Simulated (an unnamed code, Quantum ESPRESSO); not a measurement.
The system is GaN, space group F-43m.

The structure is cubic, space group F-43m (No. 216). The conventional cell has a = 4.453 Å, b = 4.453 Å, c = 4.453 Å, α = 90.00°, β = 90.00°, γ = 90.00°. Nearest to Ga lie 4 N at 1.93 Å. N has 4 Ga at 1.93 Å nearest. Farther neighbours and most contacts between anions are not listed.

```xyz
2
Lattice="0.0000 2.2265 2.2265 2.2265 0.0000 2.2265 2.2265 2.2265 0.0000" Properties=species:S:1:pos:R:3 pbc="T T T"
Ga    0.0000    0.0000    0.0000
N     3.3398    3.3398    3.3398
```

Level of theory: DFT LDA, scalar-relativistic, plane waves, PseudoDojo norm-conserving pseudopotentials, in the unnamed code. Run with cutoff 1142.88 eV, 10×10×10 k-mesh, fixed occupations. Semilocal functionals usually give gaps that are too small, and light masses that are too light along with them. Spin–orbit coupling is left out, which can shift and split bands of the heavier elements.

**Question.** Predict the ε₀ (ions relaxed, fixed cell).

Cubic symmetry reduces a second-rank tensor to one number. Polar modes add to the electronic screening, so the static value lies above ε∞ (5.76 on average), here by 4.36. The ε₀ (ions relaxed, fixed cell) is isotropic, 10.12.

ε₀ (ions relaxed, fixed cell):

```
10.12  0.00  0.00
 0.00 10.12  0.00
 0.00  0.00 10.12
```

Wall times in the study that this comes from, which may hold more runs than are used here (LDA, GaN, 2 atoms), on shared hosts:

| program | run | k-mesh | cutoff | dense mesh | hardware | runs | wall time |
| --- | --- | --- | --- | --- | --- | --- | --- |
| unnamed code | SCF | 8×8×8 to 10×10×10 | 1142.9 eV | – | 4 threads of Arm Neoverse V1 | 2 | 0.89 to 1.7 s each |
| unnamed code | SCF, dense-mesh levels and bands, from a saved state | 10×10×10 | 1142.9 eV | 22×22×22 | 4 threads of Arm Neoverse V1 | 1 | 10 s |
| unnamed code | SCF and states at listed k-points, from a saved state | 10×10×10 | 1142.9 eV | – | 4 threads of Arm Neoverse V1 | 1 | 4.1 s |
| unnamed code | SCF and states at listed k-points | 8×8×8 | 1142.9 eV | – | 4 threads of Arm Neoverse V1 | 4 | 1.5 to 2.9 s each |
| unnamed code | relaxation of atoms and states at listed k-points | 8×8×8 | 1142.9 eV | – | 4 threads of Arm Neoverse V1 | 2 | 9 to 9.2 s each |
| unnamed code | DFPT phonons | 10×10×10 | 1142.9 eV | – | 4 threads of Arm Neoverse V1 | 1 | 31 s |

Each time is that of one step. Some steps read the files of earlier runs, which need not all be listed here.

[Launcher and loader lines and one remark on files are left out of these logs.]

[Logs are printed without paths, hosts, clocks, repeated set-up lines and the standing remarks that a program may print on its own settings, such as how far it seeks lower states.]

[Hosts, paths, dates, database ids (printed as entryN), source tags and the programs' standing remarks are cut or masked in the printed files.]

[This study's Quantum ESPRESSO runs used version 7.5.]
